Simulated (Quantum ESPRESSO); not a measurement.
# Bands by layer and vacuum level of the (100) face of LiPb (slab Li4Pb3), part 10 of 10

How far below the vacuum do the levels of the (100) face of LiPb (slab Li4Pb3) lie, and where along the normal do they sit?

Quantum ESPRESSO 7.5; DFT, PBEsol, plane waves, ultrasoft GBRV pseudopotentials, scalar-relativistic (the session's first sound run).

So far, work function, upper face (eV): step 5 (planar potential and vacuum level) 2.84; step 9 (with spin–orbit coupling: planar potential) 2.72; step 12 (with LDA: planar potential) 2.94.

## Step 13: With LDA

Level of this step: DFT, LDA, plane waves, ultrasoft GBRV pseudopotentials, scalar-relativistic (Quantum ESPRESSO).

The run is repeated with LDA on the same cell, to see how much the levels hang on the functional.

Input file bands.in:

```
&control
  calculation = 'bands'
  prefix = 'pes'
  outdir = './tmp'
  pseudo_dir = './pp'
  verbosity = 'high'
/
&system
  ibrav = 0
  nat = 7
  ntyp = 2
  ecutwfc = 40.0
  ecutrho = 200.0
  occupations = 'smearing'
  nbnd = 37
  smearing = 'fd'
  degauss = 0.00367
/
&electrons
  conv_thr = 4.2e-08
  mixing_beta = 0.3
  electron_maxstep = 120
  mixing_mode = 'local-TF'
  diago_full_acc = .true.
/
ATOMIC_SPECIES
Li 6.9400 li_lda_v1.4.uspp.F.UPF
Pb 207.2000 pb_lda_v1.uspp.F.UPF
CELL_PARAMETERS angstrom
 3.541842850 0.000000000 0.000000000
 0.000000000 3.541842850 0.000000000
 0.000000000 0.000000000 23.625529810
ATOMIC_POSITIONS crystal
Li 0.500000000 0.500000000 0.711493410
Pb 1.000000000 1.000000000 0.647593950
Li 0.500000000 0.500000000 0.574957960
Pb 1.000000000 1.000000000 0.500000000
Li 0.500000000 0.500000000 0.425042040
Pb 1.000000000 1.000000000 0.352406050
Li 0.500000000 0.500000000 0.288506590
K_POINTS crystal
48
 0.50000000 0.50000000 0.00000000 1
 0.47500000 0.47500000 0.00000000 1
 0.45000000 0.45000000 0.00000000 1
 0.42500000 0.42500000 0.00000000 1
 0.40000000 0.40000000 0.00000000 1
 0.37500000 0.37500000 0.00000000 1
 ! [... 40 more points ...]
 0.50000000 0.42857143 0.00000000 1
 0.50000000 0.46428571 0.00000000 1
```

Started as:

```sh
$ OMP_NUM_THREADS=1 mpirun -n 4 pw.x -nk 4 -in bands.in > bands.out
```

What it wrote:

```text
[banner, memory and clock lines left out]
Program PWSCF v.7.5 starts

          URL

     Atomic positions and unit cell read from directory:
     ./tmp/pes.save/

     Message from routine setup:
     using ibrav=0 with symmetry is DISCOURAGED, use correct ibrav instead

     G-vector sticks info

     bravais-lattice index     =            0
     lattice parameter (alat)  =       6.6931  a.u.
     unit-cell volume          =    2000.0310 (a.u.)^3
     number of atoms/cell      =            7
     number of atomic types    =            2
     number of electrons       =        54.00
     number of Kohn-Sham states=           37
     kinetic-energy cutoff     =      40.0000  Ry
     charge density cutoff     =     200.0000  Ry
     Exchange-correlation= SLA  PZ   NOGX NOGC
                           (   1   1   0   0   0   0   0)

     celldm(1)=   6.693113  celldm(2)=   0.000000  celldm(3)=   0.000000
     celldm(4)=   0.000000  celldm(5)=   0.000000  celldm(6)=   0.000000

     crystal axes: (cart. coord. in units of alat)
               a(1) = (   1.000000   0.000000   0.000000 )
               a(2) = (   0.000000   1.000000   0.000000 )
               a(3) = (   0.000000   0.000000   6.670406 )

     reciprocal axes: (cart. coord. in units 2 pi/alat)
               b(1) = (  1.000000  0.000000  0.000000 )
               b(2) = (  0.000000  1.000000  0.000000 )
               b(3) = (  0.000000  0.000000  0.149916 )

     PseudoPot. # 1 for Li read from file:
     ./pp/li_lda_v1.4.uspp.F.UPF
     Pseudo is Ultrasoft, Zval =  3.0
     Generated by new atomic code, or converted to UPF format
     Using radial grid of  751 points,  5 beta functions with:
                l(1) =   0
                l(2) =   0
                l(3) =   0
                l(4) =   1
                l(5) =   1
     Q(r) pseudized with 10 coefficients,  rinner =    1.150   1.150   1.150

     PseudoPot. # 2 for Pb read from file:
     ./pp/pb_lda_v1.uspp.F.UPF
     Pseudo is Ultrasoft + core correction, Zval = 14.0
     Generated by new atomic code, or converted to UPF format
     Using radial grid of  899 points,  6 beta functions with:
                l(1) =   0
                l(2) =   0
                l(3) =   1
                l(4) =   1
                l(5) =   2
                l(6) =   2
     Q(r) pseudized with  6 coefficients,  rinner =    1.000   1.000   1.000
                                                       1.000   1.000

     atomic species   valence    mass     pseudopotential
     Li                3.00     6.94000     Li( 1.00)
     Pb               14.00   207.20000     Pb( 1.00)

     16 Sym. Ops., with inversion, found

                                    s                        frac. trans.

      isym =  1     identity

 cryst.   s( 1) = (     1          0          0      )
                  (     0          1          0      )
                  (     0          0          1      )

 cart.    s( 1) = (  1.0000000  0.0000000  0.0000000 )
                  (  0.0000000  1.0000000  0.0000000 )
                  (  0.0000000  0.0000000  1.0000000 )

      isym =  2     180 deg rotation - cart. axis [0,0,1]

 cryst.   s( 2) = (    -1          0          0      )
                  (     0         -1          0      )
                  (     0          0          1      )

 cart.    s( 2) = ( -1.0000000  0.0000000  0.0000000 )
                  (  0.0000000 -1.0000000  0.0000000 )
                  (  0.0000000  0.0000000  1.0000000 )

      isym =  3     180 deg rotation - cart. axis [0,1,0]

 cryst.   s( 3) = (    -1          0          0      )
                  (     0          1          0      )
                  (     0          0         -1      )

 cart.    s( 3) = ( -1.0000000  0.0000000  0.0000000 )
                  (  0.0000000  1.0000000  0.0000000 )
                  (  0.0000000  0.0000000 -1.0000000 )

      isym =  4     180 deg rotation - cart. axis [1,0,0]

 cryst.   s( 4) = (     1          0          0      )
                  (     0         -1          0      )
                  (     0          0         -1      )

 cart.    s( 4) = (  1.0000000  0.0000000  0.0000000 )
                  (  0.0000000 -1.0000000  0.0000000 )
                  (  0.0000000  0.0000000 -1.0000000 )

      isym =  5     180 deg rotation - cart. axis [1,1,0]

 cryst.   s( 5) = (     0          1          0      )
[...]
cart.    s( 5) = (  0.0000000  1.0000000  0.0000000 )
[...]
isym =  6     180 deg rotation - cart. axis [1,-1,0]

 cryst.   s( 6) = (     0         -1          0      )
[...]
cart.    s( 6) = (  0.0000000 -1.0000000  0.0000000 )
[...]
isym =  7      90 deg rotation - cart. axis [0,0,-1]

 cryst.   s( 7) = (     0         -1          0      )
[...]
cart.    s( 7) = (  0.0000000  1.0000000  0.0000000 )
[...]
isym =  8      90 deg rotation - cart. axis [0,0,1]

 cryst.   s( 8) = (     0          1          0      )
[...]
cart.    s( 8) = (  0.0000000 -1.0000000  0.0000000 )
[...]
isym =  9     inversion

 cryst.   s( 9) = (    -1          0          0      )
[...]
cart.    s( 9) = ( -1.0000000  0.0000000  0.0000000 )
[...]
isym = 10     inv. 180 deg rotation - cart. axis [0,0,1]

 cryst.   s(10) = (     1          0          0      )
[...]
cart.    s(10) = (  1.0000000  0.0000000  0.0000000 )
[...]
isym = 11     inv. 180 deg rotation - cart. axis [0,1,0]

 cryst.   s(11) = (     1          0          0      )
[...]
cart.    s(11) = (  1.0000000  0.0000000  0.0000000 )
[...]
isym = 12     inv. 180 deg rotation - cart. axis [1,0,0]

 cryst.   s(12) = (    -1          0          0      )
[...]
cart.    s(12) = ( -1.0000000  0.0000000  0.0000000 )
[...]
isym = 13     inv. 180 deg rotation - cart. axis [1,1,0]

 cryst.   s(13) = (     0         -1          0      )
[...]
cart.    s(13) = (  0.0000000 -1.0000000  0.0000000 )
[...]
isym = 14     inv. 180 deg rotation - cart. axis [1,-1,0]

 cryst.   s(14) = (     0          1          0      )
[...]
cart.    s(14) = (  0.0000000  1.0000000  0.0000000 )
[...]
isym = 15     inv.  90 deg rotation - cart. axis [0,0,-1]

 cryst.   s(15) = (     0          1          0      )
                  (    -1          0          0      )
                  (     0          0         -1      )

[...]
k(   41) = (   0.5000000   0.2142857   0.0000000), wk =   0.0416667
        k(   42) = (   0.5000000   0.2500000   0.0000000), wk =   0.0416667
        k(   43) = (   0.5000000   0.2857143   0.0000000), wk =   0.0416667
        k(   44) = (   0.5000000   0.3214286   0.0000000), wk =   0.0416667
        k(   45) = (   0.5000000   0.3571429   0.0000000), wk =   0.0416667
        k(   46) = (   0.5000000   0.3928571   0.0000000), wk =   0.0416667
        k(   47) = (   0.5000000   0.4285714   0.0000000), wk =   0.0416667
        k(   48) = (   0.5000000   0.4642857   0.0000000), wk =   0.0416667

     Dense  grid:    95453 G-vectors     FFT dimensions: (  32,  32, 216)

     Smooth grid:    68419 G-vectors     FFT dimensions: (  27,  27, 180)

     Dynamical RAM for                 wfc:       4.82 MB

     Dynamical RAM for     wfc (w. buffer):       4.82 MB

     Dynamical RAM for           str. fact:       2.91 MB

     Dynamical RAM for           local pot:       0.00 MB

     Dynamical RAM for          nlocal pot:      11.73 MB

     Dynamical RAM for                qrad:       2.27 MB

     Dynamical RAM for          rho,v,vnew:       9.43 MB

     Dynamical RAM for           G-vectors:       5.98 MB

     Dynamical RAM for          h,s,v(r/c):       0.25 MB

     Dynamical RAM for          <psi|beta>:       0.05 MB

     Dynamical RAM for                 psi:       9.65 MB

     Dynamical RAM for                hpsi:       9.65 MB

     Dynamical RAM for                spsi:       9.65 MB

     Dynamical RAM for      wfcinit/wfcrot:       9.68 MB

     Dynamical RAM for           addusdens:      70.28 MB

     Check: negative core charge=   -0.000007

     The potential is recalculated from file :
     ./tmp/pes.save/charge-density

     negative rho (up, down):  4.925E-02 0.000E+00
     Starting wfcs are   47 randomized atomic wfcs

     Band Structure Calculation
     Davidson diagonalization with overlap

     Computing kpt #:     1  of    12 on this pool

     Computing kpt #:     2  of    12 on this pool

     Computing kpt #:     3  of    12 on this pool
     c_bands:  1 eigenvalues not converged

     Computing kpt #:     4  of    12 on this pool
     c_bands:  4 eigenvalues not converged

     Computing kpt #:     5  of    12 on this pool
     c_bands:  2 eigenvalues not converged

     Computing kpt #:     6  of    12 on this pool
     c_bands:  2 eigenvalues not converged

     Computing kpt #:     7  of    12 on this pool
     c_bands:  4 eigenvalues not converged

     Computing kpt #:     8  of    12 on this pool
     c_bands:  1 eigenvalues not converged

     Computing kpt #:     9  of    12 on this pool
     c_bands:  5 eigenvalues not converged

     Computing kpt #:    10  of    12 on this pool
     c_bands:  4 eigenvalues not converged

     Computing kpt #:    11  of    12 on this pool
     c_bands:  3 eigenvalues not converged

     Computing kpt #:    12  of    12 on this pool
     c_bands:  4 eigenvalues not converged

     ethr =  7.78E-11,  avg # of iterations =118.2

     End of band structure calculation

          k = 0.5000 0.5000 0.0000 (  8580 PWs)   bands (ev):

   -43.8880 -43.8880 -43.2667 -43.2660 -14.3788 -14.3462 -14.3462 -14.3232
   -14.3230 -14.2738 -14.2315 -14.2315 -14.2164 -14.2164 -14.0946 -14.0812
   -14.0357 -14.0061 -14.0060  -4.9164  -4.3896  -3.7733  -0.2856  -0.2856
     0.2376   0.2376   1.1604   1.1604   2.3737   4.1748   4.6723   4.7132
     4.8355   5.0598   5.0598   6.0882   6.0882

          k = 0.4750 0.4750 0.0000 (  8606 PWs)   bands (ev):

   -43.8880 -43.8880 -43.2667 -43.2661 -14.3776 -14.3457 -14.3457 -14.3220
   -14.3218 -14.2745 -14.2310 -14.2310 -14.2160 -14.2159 -14.0954 -14.0836
   -14.0365 -14.0085 -14.0085  -4.9528  -4.4263  -3.8074  -0.2671  -0.2520
     0.2561   0.2668   1.1731   1.1793   2.3120   4.0930   4.7117   4.7527
     4.8854   5.0726   5.1183   6.1022   6.1581

          k = 0.4500 0.4500 0.0000 (  8582 PWs)   bands (ev):

   -43.8881 -43.8881 -43.2667 -43.2661 -14.3740 -14.3442 -14.3441 -14.3183
   -14.3181 -14.2765 -14.2295 -14.2295 -14.2146 -14.2146 -14.0976 -14.0909
   -14.0390 -14.0159 -14.0158  -5.0574  -4.5319  -3.9064  -0.2120  -0.1556
     0.3116   0.3510   1.2117   1.2357   2.1449   3.8733   4.8295   4.8614
     5.0495   5.1110   5.2634   6.1442   6.3021

          k = 0.4250 0.4250 0.0000 (  8560 PWs)   bands (ev):

   -43.8881 -43.8881 -43.2668 -43.2662 -14.3681 -14.3417 -14.3416 -14.3122
   -14.3120 -14.2799 -14.2271 -14.2270 -14.2125 -14.2123 -14.1026 -14.1014
   -14.0431 -14.0279 -14.0278  -5.2189  -4.6951  -4.0613  -0.1204  -0.0069
     0.4036   0.4813   1.2770   1.3294   1.9095   3.5763   4.9816   5.0213
     5.1749   5.3258   5.4250   6.1825   6.2142

          k = 0.4000 0.4000 0.0000 (  8550 PWs)   bands (ev):

[...]
5.2734   5.6313   5.6824   6.2538   6.3121

          k = 0.3750 0.3750 0.0000 (  8538 PWs)   bands (ev):

[...]
5.5298   5.9648   6.0094   6.4362   6.4379

          k = 0.3500 0.3500 0.0000 (  8538 PWs)   bands (ev):

[...]
5.5814   6.2575   6.3168   6.5864   6.5915

          k = 0.3250 0.3250 0.0000 (  8536 PWs)   bands (ev):

[...]
5.6882   6.2846   6.6484   6.7729   6.9871

          k = 0.3000 0.3000 0.0000 (  8540 PWs)   bands (ev):

[...]
5.8812   6.0658   6.9802   6.9818   7.3525

          k = 0.2750 0.2750 0.0000 (  8528 PWs)   bands (ev):

[...]
5.8129   6.1004   6.8011   7.2179   7.5880

          k = 0.2500 0.2500 0.0000 (  8510 PWs)   bands (ev):

[...]
5.5582   6.3457   6.5241   7.4772   7.4808

          k = 0.2250 0.2250 0.0000 (  8539 PWs)   bands (ev):

[...]
5.3148   6.2592   6.6172   7.2739   7.7699

          k = 0.2000 0.2000 0.0000 (  8549 PWs)   bands (ev):

[...]
5.0892   6.0175   6.9147   7.0597   7.9569

          k = 0.1750 0.1750 0.0000 (  8551 PWs)   bands (ev):

[...]
4.8856   5.8022   6.8579   7.2381   7.7858

          k = 0.1500 0.1500 0.0000 (  8547 PWs)   bands (ev):

[...]
4.7070   5.6146   6.6771   7.5867   7.6263

          k = 0.1250 0.1250 0.0000 (  8557 PWs)   bands (ev):

[...]
4.8370   5.4553   6.5210   7.4861   7.9596

[...]
k = 0.5000 0.2143 0.0000 (  8530 PWs)   bands (ev):

[...]
4.9299   5.8740   6.7585   6.8138   7.2464

          k = 0.5000 0.2500 0.0000 (  8530 PWs)   bands (ev):

[...]
5.0256   5.8580   6.3617   6.9576   6.9617

          k = 0.5000 0.2857 0.0000 (  8542 PWs)   bands (ev):

[...]
5.1166   5.7508   5.9766   6.7804   6.8004

          k = 0.5000 0.3214 0.0000 (  8554 PWs)   bands (ev):

[...]
5.3078   5.5457   5.6284   6.4503   6.7964

          k = 0.5000 0.3571 0.0000 (  8578 PWs)   bands (ev):

[...]
5.3023   5.3452   5.4969   6.1945   6.4291

          k = 0.5000 0.3929 0.0000 (  8582 PWs)   bands (ev):

[...]
5.0848   5.1647   5.5375   6.0704   6.2250

          k = 0.5000 0.4286 0.0000 (  8578 PWs)   bands (ev):

   -43.8881 -43.8881 -43.2667 -43.2661 -14.3739 -14.3466 -14.3416 -14.3182
   -14.3180 -14.2767 -14.2318 -14.2270 -14.2168 -14.2123 -14.0980 -14.0910
   -14.0398 -14.0157 -14.0150  -5.0563  -4.5306  -3.9049  -0.3661   0.0014
     0.1407   0.5246   1.0146   1.4350   2.1445   3.8947   4.8281   4.8680
     5.0066   5.0366   5.3417   6.0545   6.3341

          k = 0.5000 0.4643 0.0000 (  8608 PWs)   bands (ev):

   -43.8880 -43.8880 -43.2667 -43.2661 -14.3776 -14.3463 -14.3450 -14.3220
   -14.3217 -14.2745 -14.2316 -14.2303 -14.2165 -14.2154 -14.0954 -14.0837
   -14.0366 -14.0086 -14.0085  -4.9532  -4.4267  -3.8078  -0.3063  -0.2119
     0.2125   0.3113   1.1221   1.2310   2.3111   4.0942   4.7122   4.7537
     4.8822   5.0532   5.1391   6.0761   6.1891

     XML data file, pseudopotentials, collected wavefunctions

                                        0.00s GPU  (    1491 calls)
```

It took 2.1 min on 4 MPI ranks of Intel Xeon Platinum 8488C (Sapphire Rapids), shared host.

A(k,E), total over k along the path and E. Zero: Fermi level.

Ten even steps from '0' (0.0 eV⁻¹) to '9' (6.5 eV⁻¹), each cell a mean:
```
589221120255875422200012336975
851201203555654221154447742268
210020023485344102201223110012
011002025840003320012211311110
001000346522323300210000112100
000211475000001332000000032000
220044562220001430000000232222
003547610002220020012222013410
455455320000000023310000014245
013682002200000134100000211520
555512100022322102312222022255
552000120000000002541002212345
000000002210001221233222232200
000000000012221000014343310000
000000000000000000001200000000
000000000000000000000000000000
000000000000000000000000000000
000000000000000000000000000000
220000000000000000000000000022
212000000000000000000000001212
222210000000000000000000021222
122221000000000000001222113221
```
Columns: k along the path (Å⁻¹) from 0 to 3.03; rows upwards: E (eV) from -7.7 to 3.07.

Peaks of A(k,E) at the labelled points: for each region the eleven nearest the zero at most, each over 6 % of that point's highest, and the highest may be left out; weight and spread sum the levels within three half widths or 0.3 eV, so near peaks share levels. Peaks of the spectral function, the first 40 of 81 rows:

| point | weight on | E (eV) | A (1/eV) | weight near the peak | rms spread of levels (eV) |
| --- | --- | --- | --- | --- | --- |
| M | total | -7.24 | 6.438 | 1 | 0 |
| M | total | -6.72 | 6.386 | 1 | 0 |
| M | total | -6.1 | 6.416 | 1 | 0 |
| M | total | -2.62 | 12.39 | 2 | 0 |
| M | total | -2.08 | 12.65 | 2 | 0 |
| M | total | -1.16 | 12.72 | 2 | 0 |
| M | total | 0.04 | 6.214 | 1 | 0 |
| M | total | 1.86 | 6.359 | 1 | 0 |
| M | total | 2.38 | 11.82 | 3 | 0.069 |
| M | total | 2.5 | 8.379 | 5 | 0.165 |
| M | total | 2.74 | 13.2 | 3 | 0.106 |
| M | top | -7.24 | 1.22 | 0.187 | 0 |
| M | top | -6.72 | 2.759 | 0.436 | 0 |
| M | top | -6.1 | 1.702 | 0.264 | 0 |
| M | top | -2.62 | 2.639 | 0.422 | 0 |
| M | top | -2.08 | 5.204 | 0.827 | 0 |
| M | top | -1.16 | 3.027 | 0.475 | 0 |
| M | top | 0.04 | 1.114 | 0.178 | 0 |
| M | top | 1.86 | 2.114 | 0.334 | 0 |
| M | top | 2.38 | 4.096 | 0.843 | 0.054 |
| M | top | 2.74 | 3.229 | 0.623 | 0.092 |
| M | middle | -7.24 | 3.847 | 0.603 | 0 |
| M | middle | -6.72 | 0.608 | 0.088 | 0 |
| M | middle | -6.1 | 2.905 | 0.455 | 0 |
| M | middle | -2.62 | 6.726 | 1.094 | 0 |
| M | middle | -2.08 | 1.729 | 0.263 | 0 |
| M | middle | -1.16 | 6.562 | 1.034 | 0 |
| M | middle | 0.04 | 3.798 | 0.613 | 0 |
| M | middle | 1.86 | 1.707 | 0.264 | 0 |
| M | middle | 2.36 | 3.373 | 1.204 | 0.076 |
| M | middle | 2.52 | 5.03 | 2.169 | 0.153 |
| M | middle | 2.74 | 6.363 | 1.683 | 0.111 |
| Γ | total | -3.4 | 6.354 | 1 | 0 |
| Γ | total | -2.06 | 6.276 | 1 | 0 |
| Γ | total | -0.44 | 6.264 | 1 | 0 |
| Γ | total | 0.96 | 6.401 | 1 | 0 |
| Γ | total | 1.86 | 6.429 | 1 | 0 |
| Γ | total | 2.36 | 12.56 | 2 | 0 |
| Γ | total | 2.78 | 8.545 | 3 | 0.056 |
| Γ | total | 2.88 | 13.82 | 3 | 0.056 |

Levels are drawn here with a half width of 0.05 eV, so heights of A(k,E) don't compare between steps with other widths.

## Step 14: Results

```yaml
work_function: 2.84 eV
states_held_at_the_top: 2.29 eV at X (47 % on each face)
```

**Reading.** The Fermi level of the (100) face of LiPb (slab Li4Pb3) lies 2.84 eV below the vacuum. 1 level of weight over 0.3 between −3.0 and 3.0 eV at the labelled points keeps to the outer layers (over 36 % in the top region, under 6 % in the middle), as surface states do (in so thin a slab a quantum-well level with a node in the middle can look the same); it lies at 2.29 eV (X), an empty state that only inverse or two-photon photoemission would see. At 21.2 eV the valence spectrum has its highest listed peaks within 10.8 eV at 0.4 eV (Pb 6p), 0.8 eV (Pb 6p), 2.1 eV (Pb 6p), 2.6 eV (Pb 6p) and 2.9 eV (Pb 6p). At 1486.7 eV the valence spectrum has its highest listed peaks within 13 eV at 0.8 eV (Pb 6p), 2.1 eV (Pb 6p), 7.6 eV (Pb 6s), 8.2 eV (Pb 6s) and 8.6 eV (Pb 6s), and the deeper Pb 5d line at 16.6 eV is higher still (without the spin–orbit splitting that a measurement shows). The shell named is the one with most of the intensity, cross sections included, not always the one with most states there. Semilocal functionals put filled localised shells such as Pb 5d too near the top of the filled states. Small or evenly spaced maxima in the DOS and spectra can be ripples of the k-mesh or the slab's few quantum-well levels. The slab's own atoms span 10.0 Å, so bulk bands appear as a few quantum-well levels, and states of the two faces can mix.

[Logs are printed without paths, hosts, clocks, repeated set-up lines and the standing remarks that a program may print on its own settings, such as how far it seeks lower states.]

[Hosts, paths, dates, database ids (printed as entryN), source tags and the programs' standing remarks are cut or masked in the printed files.]

[Maps of the electrostatic potential energy from the unnamed code leave out the sawtooth potential of an applied field or a dipole correction, so their vacuum need not be flat; work functions include it.]
